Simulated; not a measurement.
**V_O (site 2) (0) in a 96-atom cell of HfO2 (P2_1/c)**

Wanted: the geometry of V_O (site 2) at charge 0 in HfO2 (P2_1/c), and the states that it brings. We take a cell of 96 host atoms with 1 O taken out.

Program: an electronic-structure code. Level of theory: plane-wave PAW DFT, r2SCAN and PBEsol; relaxation and single points of a defect supercell. Results are calculated unless marked as measured.

**1. Set-up**

The cell holds 95 atoms: 32 Hf and 63 O. Cell: a = 10.229 Å, b = 10.363 Å, c = 10.593 Å, α = 90.0°, β = 99.5°, γ = 90.0°. It derives from HfO2 (space group P2_1/c). Nearest the centre at fractional (0.724, 0.371, 0.489): Hf49 at 2.14 Å, Hf50 at 2.16 Å, Hf87 at 2.24 Å, Hf62 at 2.25 Å, O69 at 2.53 Å, O66 at 2.57 Å, O55 at 2.65 Å, O67 at 2.65 Å.

Screening for the image-charge correction: ε∞ = principal values (4.68, 5.06, 5.10), ε0 = principal values (15.30, 19.46, 21.76), computed on the host (DFPT, PBEsol, on the r2SCAN cell), and a cell off the functional's own equilibrium shifts the ionic part.

The cell's shortest repeat is 10.2 Å.

**2. Relaxation, r2SCAN**

Each atom starts 0.05 Å or so off its site in a random direction. Forces are taken at one point at (¼, ¼, ¼).

File q0.relax/input.yaml:

```yaml
crystal:
  lattice:
    - [10.22945049, 0.0, 0.00878192]
    - [0.0, 10.36262867, 0.0]
    - [-1.7504376, 0.0, 10.44767514]
  atoms:
    - { symbol: Hf, position: [0.13808867, 0.22908642, 0.35413071] }
    - { symbol: Hf, position: [0.36191133, 0.47908642, 0.39586929] }
    - { symbol: Hf, position: [0.36191133, 0.27091358, 0.14586929] }
[... 1 atom line left out ...]
    - { symbol: O, position: [0.22399849, 0.37118579, 0.48921096] }
[... 4 atom lines left out ...]
    - { symbol: O, position: [0.46502867, 0.41673768, 0.07786839] }
    - { symbol: O, position: [0.46502867, 0.33326232, 0.32786839] }
    - { symbol: O, position: [0.03497133, 0.08326232, 0.42213161] }
[... 2 atom lines left out ...]
    - { symbol: Hf, position: [0.36191133, 0.27091358, 0.64586929] }
[... 3 atom lines left out ...]
    - { symbol: O, position: [0.27600151, 0.12881421, 0.51078904] }
[... 1 atom line left out ...]
    - { symbol: O, position: [0.03497133, 0.16673768, 0.67213161] }
    - { symbol: O, position: [0.46502867, 0.41673768, 0.57786839] }
    - { symbol: O, position: [0.46502867, 0.33326232, 0.82786839] }
[... 12 atom lines left out ...]
    - { symbol: O, position: [0.03497133, 0.58326232, 0.42213161] }
[... 3 atom lines left out ...]
    - { symbol: Hf, position: [0.13808867, 0.52091358, 0.60413071] }
[... 4 atom lines left out ...]
    - { symbol: O, position: [0.03497133, 0.66673768, 0.67213161] }
[... 3 atom lines left out ...]
    - { symbol: Hf, position: [0.63808867, 0.22908642, 0.35413071] }
    - { symbol: Hf, position: [0.86191133, 0.47908642, 0.39586929] }
    - { symbol: Hf, position: [0.86191133, 0.27091358, 0.14586929] }
[... 1 atom line left out ...]
    - { symbol: O, position: [0.77600151, 0.12118579, 0.26078904] }
[... 1 atom line left out ...]
    - { symbol: O, position: [0.72399849, 0.37881421, 0.23921096] }
    - { symbol: O, position: [0.53497133, 0.16673768, 0.17213161] }
[... 1 atom line left out ...]
    - { symbol: O, position: [0.96502867, 0.33326232, 0.32786839] }
    - { symbol: O, position: [0.53497133, 0.08326232, 0.42213161] }
    - { symbol: Hf, position: [0.63808867, 0.22908642, 0.85413071] }
    - { symbol: Hf, position: [0.86191133, 0.47908642, 0.89586929] }
    - { symbol: Hf, position: [0.86191133, 0.27091358, 0.64586929] }
    - { symbol: Hf, position: [0.63808867, 0.02091358, 0.60413071] }
[... 1 atom line left out ...]
    - { symbol: O, position: [0.77600151, 0.12118579, 0.76078904] }
    - { symbol: O, position: [0.77600151, 0.12881421, 0.51078904] }
    - { symbol: O, position: [0.72399849, 0.37881421, 0.73921096] }
    - { symbol: O, position: [0.53497133, 0.16673768, 0.67213161] }
    - { symbol: O, position: [0.96502867, 0.41673768, 0.57786839] }
    - { symbol: O, position: [0.96502867, 0.33326232, 0.82786839] }
[... 1 atom line left out ...]
    - { symbol: Hf, position: [0.63808867, 0.72908642, 0.35413071] }
    - { symbol: Hf, position: [0.86191133, 0.97908642, 0.39586929] }
[... 1 atom line left out ...]
    - { symbol: Hf, position: [0.63808867, 0.52091358, 0.10413071] }
    - { symbol: O, position: [0.72399849, 0.87118579, 0.48921096] }
    - { symbol: O, position: [0.77600151, 0.62118579, 0.26078904] }
[... 2 atom lines left out ...]
    - { symbol: O, position: [0.53497133, 0.66673768, 0.17213161] }
[... 2 atom lines left out ...]
    - { symbol: O, position: [0.53497133, 0.58326232, 0.42213161] }
[... 2 atom lines left out ...]
    - { symbol: Hf, position: [0.86191133, 0.77091358, 0.64586929] }
    - { symbol: Hf, position: [0.63808867, 0.52091358, 0.60413071] }
[... 1 atom line left out ...]
    - { symbol: O, position: [0.77600151, 0.62118579, 0.76078904] }
    - { symbol: O, position: [0.77600151, 0.62881421, 0.51078904] }
[... 1 atom line left out ...]
    - { symbol: O, position: [0.53497133, 0.66673768, 0.67213161] }
[... 2 atom lines left out ...]
    - { symbol: O, position: [0.53497133, 0.58326232, 0.92213161] }
  host:
    repeats: [2, 2, 2]
    atoms:
      - { symbol: Hf, position: [0.27617734, 0.45817284, 0.70826142] }
      - { symbol: Hf, position: [0.72382266, 0.95817284, 0.79173858] }
      # ... 10 more atoms of the perfect host
basis:
  ecutwfc: 500
  xc_grid: 2
hamiltonian:
  xc: r2scan
  pseudopotentials: { kind: paw, paw: { folder: soft_1 } }
kpoints:
  mp_grid: { grid: [1, 1, 1], shift: [0.25, 0.25, 0.25] }
scf:
  occupations: { method: fixed }
  max_iter: 100
output:
  forces: true
  charged_corrections:
    epsilon: [[5.04, 0.0, 0.14], [0.0, 5.06, 0.0], [0.14, 0.0, 4.74]]
    static_epsilon: [[21.35, 0.0, 1.58], [0.0, 19.46, 0.0], [1.58, 0.0, 15.71]]
    defect_position: [0.723998, 0.371186, 0.489211]
relax:
  f_tol: 0.02
  max_steps: 80
  random_displacement: { amplitude: 0.05, seed: 2392 }
checkpoint:
  write: "../q0.relax.run"
  compress: false
  write_wavefunctions: true
  write_every: 100000
```

On the command line:

```
$ dft run input.yaml --threads 32 --pin off --max-ram 56524MiB --backend cuda --events-out ev --progress --plain --runs-dir out --max-vram 78GiB
```

Output:

```text
Engine: dft, aarch64-unknown-linux-gnu
[...]
Pseudopotential: Hf, paw, valence charge 26, recommended cutoff 500 eV (meta_gga), soft_1/Hf.paw
Pseudopotential: O, paw, valence charge 6, recommended cutoff 500 eV (meta_gga), soft_1/O.paw
Functional definition: r2SCAN
[...]
Crystal: 95 atoms, lattice volume = 1107.655 Å³
Basis set: ecut = 500 eV, 28081 PW (Γ), exchange–correlation on 150×160×160 points (8 copies of the dense FFT grid, shifted against one another)
Bands: 726, of which v1, the nominal top of the filled ones, is band 605 counted from 1 (604 counted from 0)
[...]
k-points: 1
[...]
Functional: x = r2scan, c = r2scan; τ floored in thin density (d = 2e-4 eV/Å³)
[...]
SCF 1 converged in 10 iterations: F = -539494.326521 eV  dr2 = 9.14e-6
[...]
relax step   1: F+E_penalty+E_count = -539494.32652118 eV  Δ(F+E_penalty+E_count) = +0.000e0 eV  max|allowed force component| = 1.963e0 eV/Å  Δτ_max = 0.0000 Å  (10 SCF iters, dr2 threshold 1.00e-5 eV [...]
[...]
SCF iter   2: F=—  HF=-539495.533730 eV  |F-HF|=—  |Δ(HF+E_count)|=    2.98e0  Δρ=8.66e-3  dr2=3.51e-1  dr2_τ=4.27e-2  ethr=1.62e-4  ⟨swp⟩=3.0  Hψ=1220  notcnv=0  defer=119
[...]
SCF iter   7: F=-539495.513028 eV  HF=-539495.513025 eV  |F-HF|=3.50e-6  |Δ(HF+E_count)|=   2.16e-5  Δρ=6.59e-5  dr2=4.50e-5  dr2_τ=3.96e-6  ethr=8.26e-9  ⟨swp⟩=3.0  Hψ=2573  notcnv=0
SCF 2 converged in 7 iterations: F = -539495.513028 eV  dr2 = 4.50e-5
[...]
relax step   6: F+E_penalty+E_count = -539496.33319149 eV  Δ(F+E_penalty+E_count) = -3.541e-4 eV  max|allowed force component| = 1.296e-2 eV/Å  Δτ_max = 0.0057 Å  (6 SCF iters, accepted)
[...]
SCF 7 converged in 2 iterations: F = -539496.333191 eV  dr2 = 2.71e-8
[...]
SCF converged after 2 iterations
[...]
```

Run time: 9.7 s. Hardware: 1 × NVIDIA GB200 with 32 threads of Arm Neoverse V2, shared host; peak memory 2.6 GiB.

Relaxation path:

| step | energy less that of the first step (eV) | largest force component (eV/Å) |
| --- | --- | --- |
| 1 | 0.0000 | 1.9634 |
| 2 | -1.1865 | 1.1271 |
| 3 | -1.9874 | 0.1961 |
| 4 | -2.0007 | 0.1873 |
| 5 | -2.0063 | 0.0314 |
| 6 | -2.0067 | 0.0130 |

The atoms that moved most (Å, from the sites as typed, ahead of the random displacement, the mean shift of all atoms taken out):

| atom | dx | dy | dz | length |
| --- | --- | --- | --- | --- |
| O66 | -0.027 | 0.051 | -0.009 | 0.058 |
| O67 | 0.005 | -0.009 | -0.050 | 0.051 |
| O55 | -0.008 | 0.002 | 0.031 | 0.032 |
| O22 | 0.017 | -0.017 | -0.010 | 0.026 |
| Hf50 | -0.014 | -0.017 | -0.003 | 0.022 |
| O69 | -0.020 | 0.003 | -0.003 | 0.021 |
| O90 | -0.005 | -0.017 | -0.001 | 0.018 |
| O36 | 0.000 | 0.008 | 0.016 | 0.018 |

The largest force component ends at 0.0130 eV/Å, within the tolerance of 0.02 eV/Å. The energy fell by 2.01 eV, counted from the randomly displaced start.

The atoms nearest to the centre after the run:

| atom | distance (Å) |
| --- | --- |
| Hf49 | 2.128 |
| Hf50 | 2.145 |
| Hf62 | 2.241 |
| Hf87 | 2.249 |
| O66 | 2.513 |
| O69 | 2.518 |
| O67 | 2.602 |
| O55 | 2.614 |

**3. Levels and charges at this geometry**

Defect states can disperse in a cell of this size, so the energy is taken again at a 2×2×2 shifted mesh, on the relaxed structure. This run also reports how far each state near the gap is spread.

The sampling is now a 2×2×2 shifted mesh.

File q0.point/input.yaml:

```yaml
crystal:
  checkpoint: "../q0.relax.run"
  host: checkpoint
basis:
  ecutwfc: 500
  xc_grid: 2
hamiltonian:
  xc: r2scan
  pseudopotentials: { kind: paw, paw: { folder: soft_1 } }
kpoints:
  mp_grid: { grid: [2, 2, 2], shift: [0.5, 0.5, 0.5] }
scf:
  occupations: { method: fermi_dirac, width: 0.01 }
  max_iter: 100
output:
  forces: true
  eigenvalues: true
  charged_corrections:
    epsilon: [[5.04, 0.0, 0.14], [0.0, 5.06, 0.0], [0.14, 0.0, 4.74]]
    static_epsilon: [[21.35, 0.0, 1.58], [0.0, 19.46, 0.0], [1.58, 0.0, 15.71]]
    defect_position: [0.723998, 0.371186, 0.489211]
  eigenstates: { localisation: true }
  populations: true
  band_densities: [{ bands: [v1, v1] }, { bands: [c1, c1] }]
  write_density: true
  write_potential: true
  volumetric_format: npy
  elf: true
checkpoint:
  read: "../q0.relax.run"
  write: "../q0.point.run"
  compress: false
  write_wavefunctions: false
  write_every: 100000
```

Output:

```text
crystal.checkpoint: the structure is that of <dir>, a `relax` run, at its step 6: its result, under r2scan at a charge of 0 e; 95 atoms read, 0 with a starting moment; crystal.structure_sha256 for thi [...]
[...]
Crystal: 95 atoms, lattice volume = 1107.655 Å³
Basis set: ecut = 500 eV, 28081 PW (Γ), exchange–correlation on 150×160×160 points (8 copies of the dense FFT grid, shifted against one another)
Bands: 726, of which v1, the nominal top of the filled ones, is band 605 counted from 1 (604 counted from 0)
[...]
k-points: 4 of 8 (time reversal used)
[...]
SCF iter   3: F=—  HF=-539496.329157 eV  |F-HF|=—  |Δ(HF+E_count)|=   2.92e-7  Δρ=7.33e-6  dr2=5.72e-7  dr2_τ=7.32e-8  ethr=3.70e-10  ⟨swp⟩=2.0  Hψ=5208  notcnv=0
SCF iter   4: F=-539496.329157 eV  HF=-539496.329157 eV  |F-HF|=2.68e-8  |Δ(HF+E_count)|=   3.68e-8  Δρ=2.66e-6  dr2=6.70e-8  dr2_τ=4.67e-9  ethr=8.26e-12  ⟨swp⟩=8.0  Hψ=20023  notcnv=0
SCF 1 converged in 4 iterations: F = -539496.329157 eV  dr2 = 6.70e-8
[...]
SCF converged after 4 iterations
Free energy (F): -539496.329157 eV
[...]
Fermi energy:    16.089895 eV
[...]
--- Löwdin populations: 95 sites ---
[...]
spilling = 0.002761 (of n_electrons = 1210.000000)
--- Band densities, each state counted as filled ---
[...]
```

Run time: 6.3 s. Hardware: 1 × NVIDIA GB200 with 32 threads; peak memory 3.8 GiB; 70 s of CPU time.

Under r2SCAN at a 2×2×2 shifted mesh the largest force component on this structure is 0.01 eV/Å.

States next to the filling edge at the first k-point, on the run's own zero (eigenstates.tsv). The participation number counts the atoms that a state is spread over, of 95; bands count from 0.

```csv
spin,band,energy (eV),occupation,participation,largest share on,share
both,599,12.059,2.00,44.9,O11,0.04
both,600,12.123,2.00,61.7,O71,0.03
both,601,12.182,2.00,42.4,O21,0.03
both,602,12.379,2.00,36.4,O36,0.04
both,603,12.410,2.00,39.1,O59,0.04
both,604,15.051,2.00,8.8,Hf50,0.20
both,605,17.142,0.00,24.5,Hf49,0.12
both,606,17.287,0.00,53.6,Hf87,0.05
both,607,17.416,0.00,49.8,Hf49,0.07
both,608,17.479,0.00,65.2,Hf40,0.03
both,609,17.619,0.00,57.8,Hf60,0.04
```

Under r2SCAN at the first k-point of a 2×2×2 shifted mesh, the highest filled state is spread over 9 of 95 atoms, and the lowest empty one, 2.09 eV above it, is spread over 25 of 95 atoms.

**4. Single point, PBEsol**

PBEsol on the same structure is run to see how far the result rests on the functional, though not on the errors that semilocal functionals share; the sampling changes too, to one point at (¼, ¼, ¼), so differences hold both changes.

The sampling is now one point at (¼, ¼, ¼).

File q0.pbesol/input.yaml:

```yaml
crystal:
  checkpoint: "../q0.relax.run"
  host: checkpoint
basis:
  ecutwfc: 420
  xc_grid: 2
hamiltonian:
  xc: pbesol
  pseudopotentials: { kind: paw, paw: { folder: soft_1 }, xc_functional: pbe }
kpoints:
  mp_grid: { grid: [1, 1, 1], shift: [0.25, 0.25, 0.25] }
scf:
  occupations: { method: fermi_dirac, width: 0.01 }
  max_iter: 100
output:
  forces: true
  eigenvalues: true
  charged_corrections:
    epsilon: [[5.04, 0.0, 0.14], [0.0, 5.06, 0.0], [0.14, 0.0, 4.74]]
    static_epsilon: [[21.35, 0.0, 1.58], [0.0, 19.46, 0.0], [1.58, 0.0, 15.71]]
    defect_position: [0.723998, 0.371186, 0.489211]
checkpoint:
  write: "../q0.pbesol.run"
  compress: false
  write_wavefunctions: false
  write_every: 100000
```

Output:

```text
[...]
Crystal: 95 atoms, lattice volume = 1107.655 Å³
Basis set: ecut = 420 eV, 21675 PW (Γ), exchange–correlation on 144×144×144 points (8 copies of the dense FFT grid, shifted against one another)
Bands: 726, of which v1, the nominal top of the filled ones, is band 605 counted from 1 (604 counted from 0)
[...]
SCF iter   2: F=—  HF=-534675.578925 eV  |F-HF|=—  |Δ(HF+E_count)|=    1.93e1  Δρ=4.14e-2  dr2=1.85e1  ethr=3.10e-3  ⟨swp⟩=3.0  Hψ=1414  notcnv=0  defer=117
[...]
automatic band count: iteration 6 solves 701 bands in place of 726: the levels show a gap, and the empty bands left out lie too high to hold charge; the band table lists the bands solved (type scf.n_e [...]
[...]
SCF iter  11: F=—  HF=-534669.324255 eV  |F-HF|=—  |Δ(HF+E_count)|=   8.29e-7  Δρ=1.51e-5  dr2=2.12e-6  ethr=1.46e-9  ⟨swp⟩=2.0  Hψ=1205  notcnv=0  defer=92
SCF iter  12: F=—  HF=-534669.324256 eV  |F-HF|=—  |Δ(HF+E_count)|=   8.76e-7  Δρ=4.96e-6  dr2=2.46e-7  ethr=1.75e-10  ⟨swp⟩=2.0  Hψ=1183  notcnv=0  defer=92
[...]
SCF 1 converged in 13 iterations: F = -534669.324256 eV  dr2 = 7.35e-8
[...]
SCF converged after 13 iterations
[...]
```

Elapsed: 2.8 s, on 1 × NVIDIA GB200 with 32 threads; peak memory 1.4 GiB.

Under PBEsol at one point at (¼, ¼, ¼) the largest force component on this structure is 0.10 eV/Å. Filled and empty levels lie 1.70 eV apart, against 2.09 eV under r2SCAN at the same k-points.

**5. Outcome**

```
charge                                                                 : 0
total moment                                                           : none, the run has no spin polarisation
energy gained in the first finished relaxation of this state as set up : 2.01 eV, from the randomly displaced start
largest displacement from the ideal sites (r2SCAN)                     : 0.06 Å
atoms nearest to the centre (r2SCAN)                                   : Hf 2.13, Hf 2.14, Hf 2.24, Hf 2.25, O 2.51, O 2.52 Å
highest filled state at the first k-point                              : spread over 9 of 95 atoms
lowest empty state at the first k-point                                : 2.09 eV above it, spread over 25 of 95 atoms
```

In words: At charge 0 the cell relaxes by 2.01 eV from its start (a figure that depends in part on that start) in its first finished relaxation; after the last one (r2SCAN) atoms stand up to 0.06 Å from the ideal sites; at the first k-point the highest filled state is spread over 9 of 95 atoms and the lowest empty one lies 2.09 eV above it. place-levels (r2SCAN) holds charge 0 at 0 μB, and puts (+1/0) at 2.93 eV and (0/−1) at 4.46 eV above the valence top, with a gap of 4.60 eV. The energy fell by 2.007 eV from the randomly displaced start; against the sites as typed, O66 ends farthest off, by 0.06 Å, once the mean shift is taken out. What this leaves open: r2SCAN makes the gap too small and tends to spread out bound carriers; spin–orbit coupling, which can matter with heavy atoms, is left out.

[Logs are printed without paths, hosts, clocks, repeated set-up lines and the standing remarks that a program may print on its own settings, such as how far it seeks lower states.]

[Hosts, paths, dates, database ids (printed as entryN), source tags and the programs' standing remarks are cut or masked in the printed files.]

[A defect's name tells the site on which it was built; relaxed atoms can leave that site.]

[For some hosts the program warned that the k-mesh of the response run may be too coarse for force constants and the static dielectric constant; such warnings are not shown here.]
